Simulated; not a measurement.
**Si_Ga (−1) in a 120-atom cell of Ga2O3 (C2/m)**

One charge state (−1) of a substitutional impurity in Ga2O3 (C2/m), run in a cell of 120 host atoms with 1 Ga taken out and 1 Si put in.

Program: an electronic-structure code. Level of theory: plane-wave PAW DFT, r2SCAN; relaxation and single points of a defect supercell at fixed charge in a uniform background. Results are calculated unless marked as measured.

## 1. Set-up

The cell holds 120 atoms: 47 Ga, 72 O and 1 Si. Its edges and angles: a = 12.253 Å, b = 9.117 Å, c = 11.616 Å, α = 90.0°, β = 103.8°, γ = 90.0°. It derives from Ga2O3 (space group C2/m). Nearest the centre at fractional (0.591, 0.500, 0.397): Si48 at 0.00 Å, O78 at 1.83 Å, O90 at 1.84 Å, O50 at 1.84 Å, O56 at 1.87 Å, Ga88 at 3.04 Å, Ga8 at 3.04 Å, Ga42 at 3.28 Å. The cell carries charge −1.

Known beforehand: the electronic dielectric constant, (4.07, 4.18, 4.18), and the static one, principal values (10.78, 10.83, 13.86), computed on the host (DFPT, PBEsol, on the r2SCAN cell), and a cell off the functional's own equilibrium shifts the ionic part.

The cell's shortest repeat is 9.1 Å.

## 2. Geometry, r2SCAN

Each atom starts 0.05 Å or so off its site in a random direction: a symmetric start keeps its symmetry, and would miss off-centre moves and Jahn–Teller distortions. Forces are taken at one point at (¼, ¼, ¼). The cell holds 1 electron more than the neutral one, with a uniform background that keeps it neutral on the whole.

qm1.relax/input.yaml reads:

```yaml
crystal:
  lattice:
    - [12.25319083, 0.0, -0.00523009]
    - [0.0, 9.11688287, 0.0]
    - [-2.76692459, 0.0, 11.28190484]
  atoms:
    - { symbol: Ga, position: [0.34129147, 0.0, 0.34277278] }
    - { symbol: Ga, position: [0.84129147, 0.16666667, 0.34277278] }
[... 2 atom lines left out ...]
    - { symbol: Ga, position: [0.4094761, 0.16666667, 0.10259635] }
[... 2 atom lines left out ...]
    - { symbol: Ga, position: [0.5905239, 0.16666667, 0.39740365] }
[... 1 atom line left out ...]
    - { symbol: O, position: [0.503746, 0.0, 0.37190185] }
[... 2 atom lines left out ...]
    - { symbol: O, position: [0.32666853, 0.16666667, 0.21823812] }
[... 2 atom lines left out ...]
    - { symbol: O, position: [0.67333147, 0.16666667, 0.28176188] }
[... 2 atom lines left out ...]
    - { symbol: O, position: [0.33580996, 0.16666667, 0.44544077] }
[... 18 atom lines left out ...]
    - { symbol: O, position: [0.66419004, 0.16666667, 0.55455923] }
[... 2 atom lines left out ...]
    - { symbol: Ga, position: [0.34129147, 0.33333333, 0.34277278] }
    - { symbol: Ga, position: [0.84129147, 0.5, 0.34277278] }
[... 1 atom line left out ...]
    - { symbol: Ga, position: [0.65870853, 0.33333333, 0.15722722] }
    - { symbol: Ga, position: [0.4094761, 0.5, 0.10259635] }
[... 2 atom lines left out ...]
    - { symbol: Si, position: [0.5905239, 0.5, 0.39740365] }
[... 1 atom line left out ...]
    - { symbol: O, position: [0.503746, 0.33333333, 0.37190185] }
    - { symbol: O, position: [0.496254, 0.33333333, 0.12809815] }
[... 1 atom line left out ...]
    - { symbol: O, position: [0.32666853, 0.5, 0.21823812] }
    - { symbol: O, position: [0.82666853, 0.33333333, 0.21823812] }
[... 1 atom line left out ...]
    - { symbol: O, position: [0.67333147, 0.5, 0.28176188] }
[... 1 atom line left out ...]
    - { symbol: O, position: [0.66419004, 0.5, 0.05455923] }
    - { symbol: O, position: [0.33580996, 0.5, 0.44544077] }
    - { symbol: O, position: [0.83580996, 0.33333333, 0.44544077] }
[... 3 atom lines left out ...]
    - { symbol: Ga, position: [0.65870853, 0.33333333, 0.65722722] }
    - { symbol: Ga, position: [0.4094761, 0.5, 0.60259635] }
    - { symbol: Ga, position: [0.9094761, 0.33333333, 0.60259635] }
[... 4 atom lines left out ...]
    - { symbol: O, position: [0.496254, 0.33333333, 0.62809815] }
[... 2 atom lines left out ...]
    - { symbol: O, position: [0.82666853, 0.33333333, 0.71823812] }
[... 1 atom line left out ...]
    - { symbol: O, position: [0.67333147, 0.5, 0.78176188] }
[... 1 atom line left out ...]
    - { symbol: O, position: [0.66419004, 0.5, 0.55455923] }
[... 2 atom lines left out ...]
    - { symbol: Ga, position: [0.34129147, 0.66666667, 0.34277278] }
    - { symbol: Ga, position: [0.84129147, 0.83333333, 0.34277278] }
[... 1 atom line left out ...]
    - { symbol: Ga, position: [0.65870853, 0.66666667, 0.15722722] }
    - { symbol: Ga, position: [0.4094761, 0.83333333, 0.10259635] }
[... 2 atom lines left out ...]
    - { symbol: Ga, position: [0.5905239, 0.83333333, 0.39740365] }
[... 1 atom line left out ...]
    - { symbol: O, position: [0.503746, 0.66666667, 0.37190185] }
    - { symbol: O, position: [0.496254, 0.66666667, 0.12809815] }
[... 1 atom line left out ...]
    - { symbol: O, position: [0.32666853, 0.83333333, 0.21823812] }
    - { symbol: O, position: [0.82666853, 0.66666667, 0.21823812] }
[... 1 atom line left out ...]
    - { symbol: O, position: [0.67333147, 0.83333333, 0.28176188] }
[... 2 atom lines left out ...]
    - { symbol: O, position: [0.33580996, 0.83333333, 0.44544077] }
    - { symbol: O, position: [0.83580996, 0.66666667, 0.44544077] }
[... 3 atom lines left out ...]
    - { symbol: Ga, position: [0.65870853, 0.66666667, 0.65722722] }
[... 1 atom line left out ...]
    - { symbol: Ga, position: [0.9094761, 0.66666667, 0.60259635] }
[... 4 atom lines left out ...]
    - { symbol: O, position: [0.496254, 0.66666667, 0.62809815] }
[... 2 atom lines left out ...]
    - { symbol: O, position: [0.82666853, 0.66666667, 0.71823812] }
[... 3 atom lines left out ...]
    - { symbol: O, position: [0.66419004, 0.83333333, 0.55455923] }
[... 1 atom line left out ...]
    - { symbol: O, position: [0.83580996, 0.66666667, 0.94544077] }
  host:
    repeats: [1, 3, 2]
    atoms:
      - { symbol: Ga, position: [0.34129147, 0.0, 0.68554557] }
      - { symbol: Ga, position: [0.84129147, 0.5, 0.68554557] }
      # ... 18 more atoms of the perfect host
total_charge: -1
basis:
  ecutwfc: 500
  xc_grid: 2
hamiltonian:
  xc: r2scan
  pseudopotentials: { kind: paw, paw: { folder: soft_1 } }
kpoints:
  mp_grid: { grid: [1, 1, 1], shift: [0.25, 0.25, 0.25] }
scf:
  occupations: { method: fixed }
  max_iter: 80
output:
  forces: true
  charged_corrections:
    epsilon: [4.07, 4.18, 4.18]
    static_epsilon: [[11.02, 0.0, -0.83], [0.0, 10.83, 0.0], [-0.83, 0.0, 13.62]]
    defect_position: [0.590524, 0.5, 0.397404]
relax:
  f_tol: 0.02
  max_steps: 80
  random_displacement: { amplitude: 0.05, seed: 636 }
checkpoint:
  write: "../qm1.relax.run"
  compress: false
  write_wavefunctions: true
  write_every: 100000
```

Started as:

```sh
$ dft run input.yaml --threads 32 --pin off --max-ram 56524MiB --backend cuda --events-out ev --progress --plain --runs-dir out --max-vram 78GiB
```

Numbers of over 12 decimals in the logs are rounded to 6 here.

Output:

```text
[... repeated set-up lines and file paths are left out, and long positions are rounded to six places ...]
Engine: dft, aarch64-unknown-linux-gnu
Pseudopotentials: kind: paw
Pseudopotential: Ga, paw, valence charge 13, recommended cutoff 500 eV (meta_gga), soft_1/Ga.paw
Pseudopotential: O, paw, valence charge 6, recommended cutoff 500 eV (meta_gga), soft_1/O.paw
Pseudopotential: Si, paw, valence charge 4, recommended cutoff 500 eV (meta_gga), soft_1/Si.paw
Functional definition: r2SCAN
  parameter k0 = 0.174
  parameter k1 = 0.065
  parameter a1 = 4.9479
  exchange = r2scan_x(k0 = k0, k1 = k1, a1 = a1)
  correlation = r2scan_c
[...]
Crystal: 120 atoms, lattice volume = 1260.180 Å³
Basis set: ecut = 500 eV, 32007 PW (Γ), exchange–correlation on 180×144×180 points (8 copies of the dense FFT grid, shifted against one another)
Bands: 644, of which v1, the nominal top of the filled ones, is band 524 counted from 1 (523 counted from 0)
Symmetry: 1 space group operations
k-points: 1
Non-local potential: Ga, projectors of the file, l = 0: 2, l = 1: 2, l = 2: 3, l = 3: 1
Non-local potential: O, projectors of the file, l = 0: 2, l = 1: 2, l = 2: 1
Non-local potential: Si, projectors of the file, l = 0: 2, l = 1: 2, l = 2: 1
PAW form: soft (Blöchl's): semilocal exchange-correlation on the pseudo side does not see the compensation charge
PAW frozen core: Ga, regenerated for the run's functional (the file was generated under x = pbe(κ = 0.804, μ = 0.219515), c = pbe(β = 0.066725))
PAW frozen core: O, regenerated for the run's functional (the file was generated under x = pbe(κ = 0.804, μ = 0.219515), c = pbe(β = 0.066725))
PAW frozen core: Si, regenerated for the run's functional (the file was generated under x = pbe(κ = 0.804, μ = 0.219515), c = pbe(β = 0.066725))
PAW one-centre angular grid: Ga, 590 points (default); XC on 160 Gauss nodes
PAW one-centre angular grid: O, 302 points (default); XC on 160 Gauss nodes
PAW one-centre angular grid: Si, 302 points (default); XC on 160 Gauss nodes
Initial density: superposition of atomic densities (chi_scale 0.1, normalization cell, long waves kept (reshape's long-wave potential 0.26 eV rms))
Initial wavefunctions: pseudopotential atomic-orbital guess
[...]
Functional: x = r2scan, c = r2scan; τ floored in thin density (d = 2e-4 eV/Å³)
SCF iter   1: F=—  HF=-219791.924189 eV  |F-HF|=—  |Δ(HF+E_count)|=         —  Δρ=1.27e-1  dr2=1.07e2  dr2_τ=8.01e0  ethr=3.10e-3  ⟨swp⟩=4.0  Hψ=1795  notcnv=0  defer=115
preconditioner: auto → Resta (q_TF=auto, 2.646 Å⁻¹)  ε∞=3.9  [insulator: Δε(μ)=0.793 eV  Ē_g=19.861 eV  n_scr=386 (ndim 8)  ℏωp=33.9 eV  f_vac=0.000  ε∞_Penn≈3.9]
SCF iter   2: F=—  HF=-219771.410723 eV  |F-HF|=—  |Δ(HF+E_count)|=    2.05e1  Δρ=5.89e-2  dr2=2.16e1  dr2_τ=8.13e-1  ethr=3.10e-3  ⟨swp⟩=2.0  Hψ=1223  notcnv=0  defer=116
[...]
SCF iter  10: F=-219767.464300 eV  HF=-219767.464302 eV  |F-HF|=1.26e-6  |Δ(HF+E_count)|=   1.59e-6  Δρ=1.52e-5  dr2=2.19e-6  dr2_τ=2.96e-7  ethr=9.54e-10  ⟨swp⟩=4.0  Hψ=1697  notcnv=0
SCF 1 converged in 10 iterations: F = -219767.464300 eV  dr2 = 2.19e-6
  greatest PAW one-centre occupation: 0.997 electrons in one spin orbital (limit 2), on the Ga atom at site 2 (counted from 0), in its partial waves of l = 2
relax step   1: F+E_penalty+E_count = -219767.46430032 eV  Δ(F+E_penalty+E_count) = +0.000e0 eV  max|allowed force component| = 4.043e0 eV/Å  Δτ_max = 0.0000 Å  (10 SCF iters, dr2 threshold 1.00e-5 eV, accepted)
[...]
iter 1 solved again at ethr=6.39e-5 eV; its pass at ethr=3.10e-3 eV (dr2=6.69e-1 eV) is discarded
SCF iter   1: F=—  HF=-219770.065342 eV  |F-HF|=—  |Δ(HF+E_count)|=         —  Δρ=1.15e-2  dr2=6.68e-1  dr2_τ=3.77e0  ethr=6.39e-5  ⟨swp⟩=2.0  Hψ=2258  notcnv=0  defer=118
SCF iter   2: F=—  HF=-219770.334409 eV  |F-HF|=—  |Δ(HF+E_count)|=   2.69e-1  Δρ=5.76e-3  dr2=1.60e-1  dr2_τ=6.58e-3  ethr=6.37e-5  ⟨swp⟩=2.0  Hψ=1055  notcnv=0  defer=118
[...]
SCF iter   6: F=-219770.332307 eV  HF=-219770.332343 eV  |F-HF|=3.65e-5  |Δ(HF+E_count)|=   2.14e-5  Δρ=7.28e-5  dr2=4.90e-5  dr2_τ=5.06e-6  ethr=9.54e-9  ⟨swp⟩=2.0  Hψ=2153  notcnv=0
SCF 2 converged in 6 iterations: F = -219770.332307 eV  dr2 = 4.90e-5
[...]
SCF 3 converged in 6 iterations: F = -219772.209650 eV  dr2 = 4.89e-5
[...]
SCF 4 converged in 6 iterations: F = -219772.490168 eV  dr2 = 5.05e-5
[...]
SCF 5 converged in 7 iterations: F = -219772.500463 eV  dr2 = 1.49e-6
[...]
SCF 6 converged in 6 iterations: F = -219772.505197 eV  dr2 = 8.10e-7
[...]
SCF 7 converged in 6 iterations: F = -219772.505272 eV  dr2 = 4.08e-8
[...]
SCF 8 converged in 2 iterations: F = -219772.505272 eV  dr2 = 1.14e-8
[...]
- { symbol: Ga, position: [0.159253, 0.500063, 0.657025] }
    - { symbol: Ga, position: [0.658238, 0.332009, 0.656937] }
    - { symbol: Ga, position: [0.408773, 0.500126, 0.602845] }
    - { symbol: Ga, position: [0.910839, 0.332998, 0.603052] }
    - { symbol: Ga, position: [0.090552, 0.333436, 0.897103] }
    - { symbol: Ga, position: [0.591539, 0.500096, 0.897503] }
    - { symbol: O, position: [0.003063, 0.500176, 0.871702] }
    - { symbol: O, position: [0.504062, 0.333838, 0.872426] }
    - { symbol: O, position: [0.496900, 0.334276, 0.626881] }
    - { symbol: O, position: [0.997111, 0.500071, 0.627898] }
    - { symbol: O, position: [0.326933, 0.500036, 0.718687] }
    - { symbol: O, position: [0.824754, 0.335372, 0.715850] }
    - { symbol: O, position: [0.173199, 0.333517, 0.781236] }
    - { symbol: O, position: [0.671290, 0.500182, 0.776563] }
    - { symbol: O, position: [0.165048, 0.333184, 0.554118] }
    - { symbol: O, position: [0.657000, 0.500087, 0.539417] }
    - { symbol: O, position: [0.335679, 0.500140, 0.945614] }
    - { symbol: O, position: [0.832920, 0.334398, 0.944443] }
    - { symbol: Ga, position: [0.338943, 0.665080, 0.341491] }
    - { symbol: Ga, position: [0.840530, 0.833979, 0.343435] }
    - { symbol: Ga, position: [0.157532, 0.832931, 0.157173] }
    - { symbol: Ga, position: [0.657135, 0.670108, 0.155763] }
    - { symbol: Ga, position: [0.408436, 0.833509, 0.101639] }
    - { symbol: Ga, position: [0.906510, 0.666085, 0.102466] }
    - { symbol: Ga, position: [0.089526, 0.667016, 0.397529] }
    - { symbol: Ga, position: [0.590916, 0.831611, 0.396886] }
    - { symbol: O, position: [0.002549, 0.833916, 0.371521] }
    - { symbol: O, position: [0.512141, 0.650386, 0.375357] }
    - { symbol: O, position: [0.496152, 0.666946, 0.130485] }
    - { symbol: O, position: [0.994470, 0.832323, 0.128172] }
    - { symbol: O, position: [0.328068, 0.831022, 0.219558] }
    - { symbol: O, position: [0.822828, 0.662964, 0.219184] }
    - { symbol: O, position: [0.172142, 0.666901, 0.281396] }
    - { symbol: O, position: [0.671884, 0.832674, 0.280612] }
    - { symbol: O, position: [0.163966, 0.666544, 0.054698] }
    - { symbol: O, position: [0.664611, 0.833839, 0.053529] }
    - { symbol: O, position: [0.341334, 0.831404, 0.444305] }
    - { symbol: O, position: [0.836121, 0.668080, 0.446434] }
    - { symbol: Ga, position: [0.340975, 0.666634, 0.842701] }
    - { symbol: Ga, position: [0.840522, 0.833720, 0.843084] }
    - { symbol: Ga, position: [0.159361, 0.833575, 0.656933] }
    - { symbol: Ga, position: [0.658188, 0.668234, 0.657065] }
    - { symbol: Ga, position: [0.409952, 0.833271, 0.603134] }
    - { symbol: Ga, position: [0.910891, 0.667264, 0.603163] }
    - { symbol: Ga, position: [0.090573, 0.666852, 0.897132] }
    - { symbol: Ga, position: [0.590201, 0.833725, 0.896359] }
    - { symbol: O, position: [0.002665, 0.833192, 0.871716] }
    - { symbol: O, position: [0.504044, 0.666368, 0.872442] }
    - { symbol: O, position: [0.496854, 0.665964, 0.626992] }
    - { symbol: O, position: [0.997033, 0.834168, 0.627938] }
    - { symbol: O, position: [0.327115, 0.833020, 0.718320] }
    - { symbol: O, position: [0.824758, 0.664749, 0.715904] }
    - { symbol: O, position: [0.173197, 0.666788, 0.781240] }
    - { symbol: O, position: [0.672868, 0.833574, 0.780552] }
    - { symbol: O, position: [0.165052, 0.666937, 0.554122] }
    - { symbol: O, position: [0.663043, 0.832549, 0.553602] }
    - { symbol: O, position: [0.334970, 0.833238, 0.944926] }
    - { symbol: O, position: [0.832953, 0.666009, 0.944463] }
```

Wall time 11 s (1 × NVIDIA GB200 with 32 threads of Arm Neoverse V2, shared host); peak memory 2.5 GiB; 36 s of CPU time.

Relaxation path:

```tsv
step	energy less that of the first step (eV)	largest force component (eV/Å)
1	0.0000	4.0433
2	-2.8680	3.6464
3	-4.7454	1.6121
4	-5.0259	0.2454
5	-5.0362	0.1254
6	-5.0409	0.0294
7	-5.0410	0.0169
```

The atoms that moved most (Å, from the sites as typed, ahead of the random displacement, the mean shift of all atoms taken out):

```tsv
atom	dx	dy	dz	length
O56	-0.119	0.008	0.196	0.230
O50	0.099	0.154	0.039	0.187
O90	0.098	-0.149	0.041	0.183
O78	-0.042	0.000	-0.169	0.174
O19	0.076	0.024	-0.011	0.080
O99	0.075	-0.019	-0.011	0.078
O58	-0.042	-0.004	0.042	0.060
O94	-0.045	-0.035	0.013	0.058
```

The largest force component ends at 0.0169 eV/Å, within the tolerance of 0.02 eV/Å. The energy fell by 5.04 eV, counted from the randomly displaced start.

Neighbours of Si48 at the end:

```tsv
atom	distance (Å)
O78	1.645
O50	1.653
O90	1.654
O56	1.658
Ga88	3.020
Ga8	3.021
Ga42	3.272
O59	3.290
Ga104	3.295
Ga64	3.296
O60	3.302
O100	3.306
Ga81	3.347
Ga41	3.347
```

## 3. Levels and charges at this geometry

Defect states can disperse in a cell of this size, so the energy is taken again at a 2×2×2 shifted mesh, on the relaxed structure. This run also reports how far each state near the gap is spread.

The sampling is now a 2×2×2 shifted mesh.

qm1.point/input.yaml reads:

```yaml
crystal:
  checkpoint: "../qm1.relax.run"
  host: checkpoint
total_charge: -1
basis:
  ecutwfc: 500
  xc_grid: 2
hamiltonian:
  xc: r2scan
  pseudopotentials: { kind: paw, paw: { folder: soft_1 } }
kpoints:
  mp_grid: { grid: [2, 2, 2], shift: [0.5, 0.5, 0.5] }
scf:
  occupations: { method: fermi_dirac, width: 0.01 }
  max_iter: 80
output:
  forces: true
  eigenvalues: true
  charged_corrections:
    epsilon: [4.07, 4.18, 4.18]
    static_epsilon: [[11.02, 0.0, -0.83], [0.0, 10.83, 0.0], [-0.83, 0.0, 13.62]]
    defect_position: [0.590524, 0.5, 0.397404]
  eigenstates: { localisation: true }
  populations: true
  band_densities: [{ bands: [v1, v1] }, { bands: [c1, c1] }]
  write_density: true
  write_potential: true
  volumetric_format: npy
  elf: true
checkpoint:
  read: "../qm1.relax.run"
  write: "../qm1.point.run"
  compress: false
  write_wavefunctions: false
  write_every: 100000
```

Output:

```text
crystal.checkpoint: the structure is that of <dir>, a `relax` run, at its step 7: its result, under r2scan at a charge of -1 e; 120 atoms read, 0 with a starting moment; crystal.structure_sha256 for t [...]
[...]
Crystal: 120 atoms, lattice volume = 1260.180 Å³
Basis set: ecut = 500 eV, 32007 PW (Γ), exchange–correlation on 180×144×180 points (8 copies of the dense FFT grid, shifted against one another)
Bands: 644, of which v1, the nominal top of the filled ones, is band 524 counted from 1 (523 counted from 0)
[...]
SCF iter   2: F=—  HF=-219772.654292 eV  |F-HF|=—  |Δ(HF+E_count)|=   6.80e-6  Δρ=2.80e-4  dr2=2.48e-4  dr2_τ=1.85e-5  ethr=7.87e-8  ⟨swp⟩=1.0  Hψ=2576  notcnv=0
[...]
SCF iter   4: F=—  HF=-219772.658734 eV  |F-HF|=—  |Δ(HF+E_count)|=   4.44e-3  Δρ=9.38e-6  dr2=8.40e-7  dr2_τ=5.49e-8  ethr=5.85e-10  ⟨swp⟩=2.0  Hψ=4539  notcnv=0
SCF iter   5: F=-219772.658735 eV  HF=-219772.658735 eV  |F-HF|=4.51e-8  |Δ(HF+E_count)|=   5.03e-7  Δρ=3.18e-6  dr2=9.59e-8  dr2_τ=6.53e-9  ethr=9.54e-12  ⟨swp⟩=6.0  Hψ=15364  notcnv=0
SCF 1 converged in 5 iterations: F = -219772.658735 eV  dr2 = 9.59e-8
[...]
SCF converged after 5 iterations
[...]
--- Löwdin populations: 120 sites ---
[...]
spilling = 0.002832 (of n_electrons = 1048.000000)
--- Band densities, each state counted as filled ---
[...]
```

Elapsed: 8 s, on 1 × NVIDIA GB200 with 32 threads; peak memory 3.9 GiB.

Under r2SCAN at a 2×2×2 shifted mesh the largest force component on this structure is 0.03 eV/Å.

From eigenstates.tsv, first k-point; energies on the run's zero. The participation number counts the atoms that a state is spread over, of 120; bands count from 0.

```tsv
spin	band	energy (eV)	occupation	participation	largest share on	share
both	518	7.478	2.00	43.8	O9	0.05
both	519	7.509	2.00	11.6	O11	0.15
both	520	7.537	2.00	23.7	O72	0.07
both	521	7.548	2.00	29.7	O12	0.06
both	522	7.578	2.00	53.6	O39	0.04
both	523	11.495	2.00	117.4	Ga68	0.01
both	524	12.300	0.00	114.2	Ga68	0.02
both	525	12.475	0.00	113.8	Ga88	0.02
both	526	13.127	0.00	111.4	Ga68	0.02
both	527	13.448	0.00	99.9	Ga68	0.03
both	528	13.552	0.00	100.1	Ga46	0.02
```

Under r2SCAN at the first k-point of a 2×2×2 shifted mesh, the highest filled state is spread over 117 of 120 atoms, and the lowest empty one, 0.81 eV above it, is spread over 114 of 120 atoms.

From the caveats of place-levels on the r2SCAN run of this state at a 2×2×2 shifted mesh, each cut to its opening words:

- charge −1: it parts from the run at its places by a charge that spreads by about 5.7 Å along one vector (2.1 Å or more is wide), by its potential at epsilon [4.07, 4.18, [...]
- charge −1: a band-filling correction moves a carrier to the host's band edge, which changes its energy by -1.429 eV
- charge −1: its alignment with the host at atomic sites is doubtful: the mean over the far sites moves by -0.0691 eV from their farther parts to their nearer, more than [...]
- charge −1: its displacements don't fall off away from the defect: farther atoms stand 0.013 Å off the host's places

## 4. Results

| Quantity | Value |
| --- | --- |
| charge | −1 |
| total moment | none, the run has no spin polarisation |
| energy gained in the first finished relaxation of this state as set up | 5.04 eV, from the randomly displaced start |
| largest displacement from the ideal sites | 0.23 Å |
| neighbours of Si48 | O 1.64, O 1.65, O 1.65, O 1.66, Ga 3.02, Ga 3.02 Å |
| move of Si48 off its site | 0.02 Å |
| highest filled state at the first k-point | spread over 117 of 120 atoms |
| lowest empty state at the first k-point | 0.81 eV above it, spread over 114 of 120 atoms |

At charge −1 the cell relaxes by 5.04 eV from its start (a figure that depends in part on that start) in its first finished relaxation; after the last one (r2SCAN) atoms stand up to 0.23 Å from the ideal sites; at the first k-point the highest filled state is spread over 117 of 120 atoms and the lowest empty one lies 0.81 eV above it. place-levels (r2SCAN) holds charge −1 at 0 μB (lowest) and 2 μB (0.94 eV over the lowest), and puts (0/−1) at 3.04 eV (with band filling) (no change of the lowest state) above the valence top, with a gap of 3.04 eV. The energy fell by 5.041 eV from the randomly displaced start; against the sites as typed, O56 ends farthest off, by 0.23 Å, once the mean shift is taken out. Against a neutral run at the same places, place-levels reads the difference in charge as wide (5.75 Å where it is widest against the cell, wide from 2.06 Å); the carrier so read can be that of either run. Under r2SCAN at a 2×2×2 shifted mesh, the place-levels run that reads this state adds a band-filling term of -1.43 eV, which it does where it finds carriers beyond a band edge of the host. Keep in mind: r2SCAN makes the gap too small and tends to spread out bound carriers.

[Logs are printed without paths, hosts, clocks, repeated set-up lines and the standing remarks that a program may print on its own settings, such as how far it seeks lower states.]

[Hosts, paths, dates, database ids (printed as entryN), source tags and the programs' standing remarks are cut or masked in the printed files.]

[A defect's name tells the site on which it was built; relaxed atoms can leave that site.]

[For some hosts the program warned that the k-mesh of the response run may be too coarse for force constants and the static dielectric constant; such warnings are not shown here.]
